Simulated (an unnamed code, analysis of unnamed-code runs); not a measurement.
# Formation energy and levels of the vacancy V_O (F centre) in Li2O (Fm-3m)

Charge states of V_O (F centre) in Li2O (Fm-3m), set against the band edges. Model: a cell of 96 host atoms with 1 O taken out.

Method: place-levels on r2SCAN runs: charge-transition levels and formation energies with image-charge correction and potential alignment at the atomic sites, in the unnamed code.

## 1. Starting point

The cell holds 95 atoms: 64 Li and 31 O. Cell: a = 9.146 Å, b = 9.146 Å, c = 9.146 Å, α = 90.0°, β = 90.0°, γ = 90.0°. It derives from Li2O (space group Fm-3m). Nearest the centre at fractional (0.500, 0.500, 0.500): Li4 at 1.98 Å, Li20 at 1.98 Å, Li31 at 1.98 Å, Li39 at 1.98 Å, Li54 at 1.98 Å, Li62 at 1.98 Å, Li89 at 1.98 Å, Li73 at 1.98 Å.

The host's dielectric constants go in as inputs: 2.93 for the electrons alone, 6.74 with the ions, computed on the host (DFPT, PBEsol, on the LDA cell), and a cell off the functional's own equilibrium shifts the ionic part.

The cell's shortest repeat is 9.1 Å.

## 2. What was run first

A transition level is the Fermi level at which two charge states cost the same, so each charge needs its own total energy, at its own relaxed structure.

Each atom starts 0.05 Å or so off its site in a random direction: a symmetric start keeps its symmetry, and would miss off-centre moves and Jahn–Teller distortions. Forces are taken at the zone centre alone. The cell holds 1 electron fewer than the neutral one, with a uniform background that keeps it neutral on the whole. The electron count is odd, so at least one spin is unpaired; this run locks the moment at 1 μB.

One state's input; the others differ in charge, spin, start and seed, and in occupations where the table says so.

Input file qp1_M1.relax_smeared/input.yaml:

```yaml
crystal:
  lattice:
    - [4.57281668, 0.0, 0.0]
    - [0.0, 4.57281668, 0.0]
    - [0.0, 0.0, 4.57281668]
  atoms:
    - { symbol: Li, position: [0.25, 0.25, 0.75] }
    - { symbol: Li, position: [0.25, 0.75, 0.25] }
    - { symbol: Li, position: [0.75, 0.25, 0.25] }
    - { symbol: Li, position: [0.75, 0.75, 0.75] }
    - { symbol: Li, position: [0.25, 0.25, 0.25] }
    - { symbol: Li, position: [0.25, 0.75, 0.75] }
    - { symbol: Li, position: [0.75, 0.25, 0.75] }
    - { symbol: Li, position: [0.75, 0.75, 0.25] }
    - { symbol: O, position: [0.0, 0.0, 0.0] }
    - { symbol: O, position: [0.0, 0.5, 0.5] }
    - { symbol: O, position: [0.5, 0.0, 0.5] }
    - { symbol: O, position: [0.5, 0.5, 0.0] }
  supercell: [2, 2, 2]
  defects: [{ vacancy: 92 }]
total_charge: 1
basis:
  ecutwfc: 500
  xc_grid: 2
hamiltonian:
  xc: r2scan
kpoints:
  mp_grid: { grid: [1, 1, 1] }
magnetization:
  spin_polarized: true
  initial_magnetization: 1
  spin_locking: { lock_magnetization: hard }
scf:
  occupations: { method: fermi_dirac, width: 0.01 }
  max_iter: 100
output:
  forces: true
  charged_corrections: { epsilon: 2.93, static_epsilon: 6.74 }
relax:
  f_tol: 0.01
  max_steps: 80
  random_displacement: { amplitude: 0.05, seed: 7 }
checkpoint:
  write: "../qp1_M1.relax_smeared.run"
  compress: false
  write_wavefunctions: true
  write_every: 100000
```

Started as:

```bash
$ dft run input.yaml --threads 4 --pin off --max-ram 7536MiB --backend cpu --events-out ev --progress --plain --runs-dir out
```

The run of this state that the levels use, under r2SCAN:

Input file qp1_M1.point/input.yaml:

```yaml
crystal:
  checkpoint: "../qp1_M1.relax_smeared.run"
  host: checkpoint
total_charge: 1
basis:
  ecutwfc: 500
  xc_grid: 2
hamiltonian:
  xc: r2scan
kpoints:
  mp_grid: { grid: [1, 1, 1] }
magnetization:
  spin_polarized: true
  initial_magnetization: 1
  spin_locking: { lock_magnetization: hard }
scf:
  occupations: { method: fermi_dirac, width: 0.01 }
  max_iter: 100
output:
  forces: true
  eigenvalues: true
  charged_corrections:
    epsilon: 2.93
    static_epsilon: 6.74
    defect_position: [0.5, 0.5, 0.5]
  eigenstates: { localisation: true }
  populations: true
  efg: {}
  band_densities: [{ bands: [v1, v1] }, { bands: [c1, c1] }]
  write_density: true
  write_potential: true
  volumetric_format: npy
  elf: true
checkpoint:
  read: "../qp1_M1.relax_smeared.run"
  write: "../qp1_M1.point.run"
  compress: false
  write_wavefunctions: false
  write_every: 100000
```

Relaxations under r2SCAN at the zone centre alone; times on 4 threads of Intel Xeon Platinum 8375C at 2.90GHz (Ice Lake), shared host:

```csv
charge,moment (μB),occupations,outcome,steps,largest displacement against the far atoms (Å),time
+1,1,fermi-dirac,converged,4,0.17,79 s
0,0,fermi-dirac,converged,5,0.08,39 s
```

Single points under r2SCAN at the zone centre alone; times on 4 threads of Intel Xeon Platinum 8375C at 2.90GHz (Ice Lake), shared host:

```csv
charge,moment (μB),occupations,outcome,time
+1,1,fermi-dirac,converged,32 s
0,0,fermi-dirac,converged,6.3 s
```

Distances (Å) from the ideal centre to the nearest atoms after relaxation with r2SCAN:

| charge | moment (μB) | 1. | 2. | 3. | 4. | 5. | 6. |
| --- | --- | --- | --- | --- | --- | --- | --- |
| 0 | 0 | Li 2.06 | Li 2.06 | Li 2.06 | Li 2.06 | Li 2.07 | Li 2.07 |
| +1 | 1 | Li 2.15 | Li 2.15 | Li 2.15 | Li 2.15 | Li 2.15 | Li 2.15 |

## 3. Levels against the band edges, r2SCAN

A charged cell interacts with its images and the background, and its potential has another zero than the host's. place-levels removes the first by a point-charge model, screened by the static dielectric constant since the ions have relaxed around the charge, and the second by comparing potentials at atoms far from the defect.

The host is a run of the defect-free crystal in the same cutoffs, grids and k-points, so that basis and sampling errors cancel in part in the differences. Its band edges come from a run of the primitive cell that searches the zone for them. The host is run in a cell of 12 atoms on a matching mesh. Chemical potentials are energies per atom of O (O2 molecule), run with the same functional and cutoff.

Input file levels.point.yaml:

```yaml
host:
  run: host.point.run
  levels_from: { run: edges.point.run }
states: [qp1_M1.point.run, q0.point.run]
geometry_from:
  qp1_M1.point.run: qp1_M1.relax_smeared.run
  q0.point.run: q0.relax_smeared.run
chemical_potentials:
  O:
    energy: -565.983079
    dataset: "<sha256 of the dataset>"
epsilon: 2.93
static_epsilon: 6.74
vertical:
  - { from: qp1_M1.point.run, to: qp1_M1.point_neutral.run }
```

Started as:

```bash
$ dft place-levels levels.point.yaml -- --threads 4 --pin off --max-ram 7536MiB
```

Numbers of over 12 decimals in the logs are rounded to 6 here.

Output:

```text
[... repeated set-up lines and file paths are left out, and long positions are rounded to six places ...]
(+1/0) 2.861 eV above the valence edge, 2.906 eV under the conduction edge
formation energy of charge +1: +4.273 eV with the Fermi level at the valence edge
formation energy of charge 0: +7.134 eV with the Fermi level at the valence edge
vertical +1 to 0: no energy, since no alignment is typed
  the change from vertical[0].from (qp1_M1.point.run) to vertical[0].to (qp1_M1.point_neutral.run): by its potential at epsilon 2.93 it stands at 0.500 0.500 0.500, with an rms radius of about 1.6 Å (0.9 0.9 0.9 Å across the planes of the cell's vectors); [...]
  edges by r2scan of host.levels_from (edges.point.run), its mesh sampled to repeats of 32.33 Å (the valence edge -0.006 eV and the conduction edge -0.001 eV from those of the host's own run), gap 5.767 eV; the host is sampled to repeats of 9.15 Å
  the defect's cells are sampled to repeats of 9.15 Å, like sampling
  charge +1: -30862.5988 eV with its correction of +0.225 eV, at epsilon 6.74, aligned at sites: -0.1067 eV, mean over 51 atomic sites at or beyond 4.57 Å from the defect at [0.5000, 0.5000, 0.5000], with +0.000000 for the charge's moments and without [...]
  charge 0: +0.000 eV for its dipole among its images, +0.000 omitted
  of states[0] (qp1_M1.point.run): its only k-point is the zone centre, where a defect's energies can be off by tenths of an eV or more: see "From the zone centre to a mesh" in the quickstart; stability_check_not_made
  of states[1] (q0.point.run): its only k-point is the zone centre, where a defect's energies can be off by tenths of an eV or more: see "From the zone centre to a mesh" in the quickstart
  of vertical[0].from (qp1_M1.point.run): its only k-point is the zone centre, where a defect's energies can be off by tenths of an eV or more: see "From the zone centre to a mesh" in the quickstart; stability_check_not_made
  of vertical[0].to (qp1_M1.point_neutral.run): its only k-point is the zone centre, where a defect's energies can be off by tenths of an eV or more: see "From the zone centre to a mesh" in the quickstart
```

Elapsed: 0.29 s, on 4 threads of Intel Xeon Platinum 8375C at 2.90GHz (Ice Lake), shared host.

Levels between the charges placed, in eV above the valence top:

|  | gap (eV) | (+1/0) |
| --- | --- | --- |
| r2SCAN | 5.77 | 2.86 |

Corrections by state:

```csv
charge,moment (μB),image terms and alignment (eV),band filling (eV),ε used,"over the lowest of its charge, as the program ranks them, band filling apart (eV)"
+1,1.0,0.225,-,6.74,0.000
0,0.0,0.000,-,-,0.000
```

The charged structures listed were also run neutral, and place-levels reads from each pair, by the potential or the spins, how wide the charge is by which they differ; that can be the carrier of either run.

| charge | rms radius (Å) | spread where it is widest against the cell (Å) | wide from (Å) | reading |
| --- | --- | --- | --- | --- |
| +1 | 1.6 | 0.94 | 1.58 | narrow |

The neutral runs of these pairs need not share the spin of the lowest neutral state, and very wide values only mean spread over the cell.

From the program's caveats on the states, each cut to its opening words:

- charge +1 (1 μB), 0: its only k-point is the zone centre, where a defect's energies can be off by tenths of an eV or more
- charge +1 (1 μB): flagged: stability check not made

Chemical potentials of the elements' reference phases, run alike. Formation energy by charge state (elemental references; gap 5.77 eV):

```csv
charge,at valence top (eV),at conduction bottom (eV),correction included (eV)
+1,4.27,10.04,0.22
0,7.13,7.13,0.00
```

| Fermi level (eV) | lowest formation energy (eV) |
| --- | --- |
| 0.00 | 4.27 |
| 0.52 | 4.80 |
| 1.05 | 5.32 |
| 1.57 | 5.84 |
| 2.10 | 6.37 |
| 2.62 | 6.89 |
| 3.15 | 7.13 |
| 3.67 | 7.13 |
| 4.20 | 7.13 |
| 4.72 | 7.13 |
| 5.24 | 7.13 |
| 5.77 | 7.13 |

## 4. What came out

| Property | Result |
| --- | --- |
| gap of the host | 5.77 eV (r2SCAN) |
| level (plus 1/0) | 2.86 eV above the valence top |
| lowest of the charges placed, just above the valence top (0.02 eV) | +1 |
| lowest of the charges placed, just below the conduction bottom (0.02 eV) | 0 |
| lowest formation energy at mid-gap of the charges run, elemental references | 7.13 eV |

**Reading.** Of the charges placed (0 and +1), the lowest changes at 2.86 eV (+1/0) above the valence top, in a gap of 5.77 eV. Charges above +1 and below 0 were not placed, so these runs say nothing of levels that involve them. States placed: +1 at 1 μB; 0 at 0 μB. Other spin states or structures, where not listed, weren't placed. Keep in mind: sampling at the zone centre alone can move energies of charged and open-shell states by tenths of an eV or more in cells of this size; r2SCAN makes the gap too small and tends to spread out bound carriers; where a gas molecule sets a chemical potential or the host's formation energy, its binding is uncorrected.

[Logs are printed without paths, hosts, clocks, repeated set-up lines and the standing remarks that a program may print on its own settings, such as how far it seeks lower states.]

[Hosts, paths, dates, database ids (printed as entryN), source tags and the programs' standing remarks are cut or masked in the printed files.]

[Where a table of states has a column of steps, it counts the stored structures, which are thinned; the runs took as many ionic steps or more.]

[A defect's name tells the site on which it was built; relaxed atoms can leave that site.]

[For some hosts the program warned that the k-mesh of the response run may be too coarse for force constants and the static dielectric constant; such warnings are not shown here.]
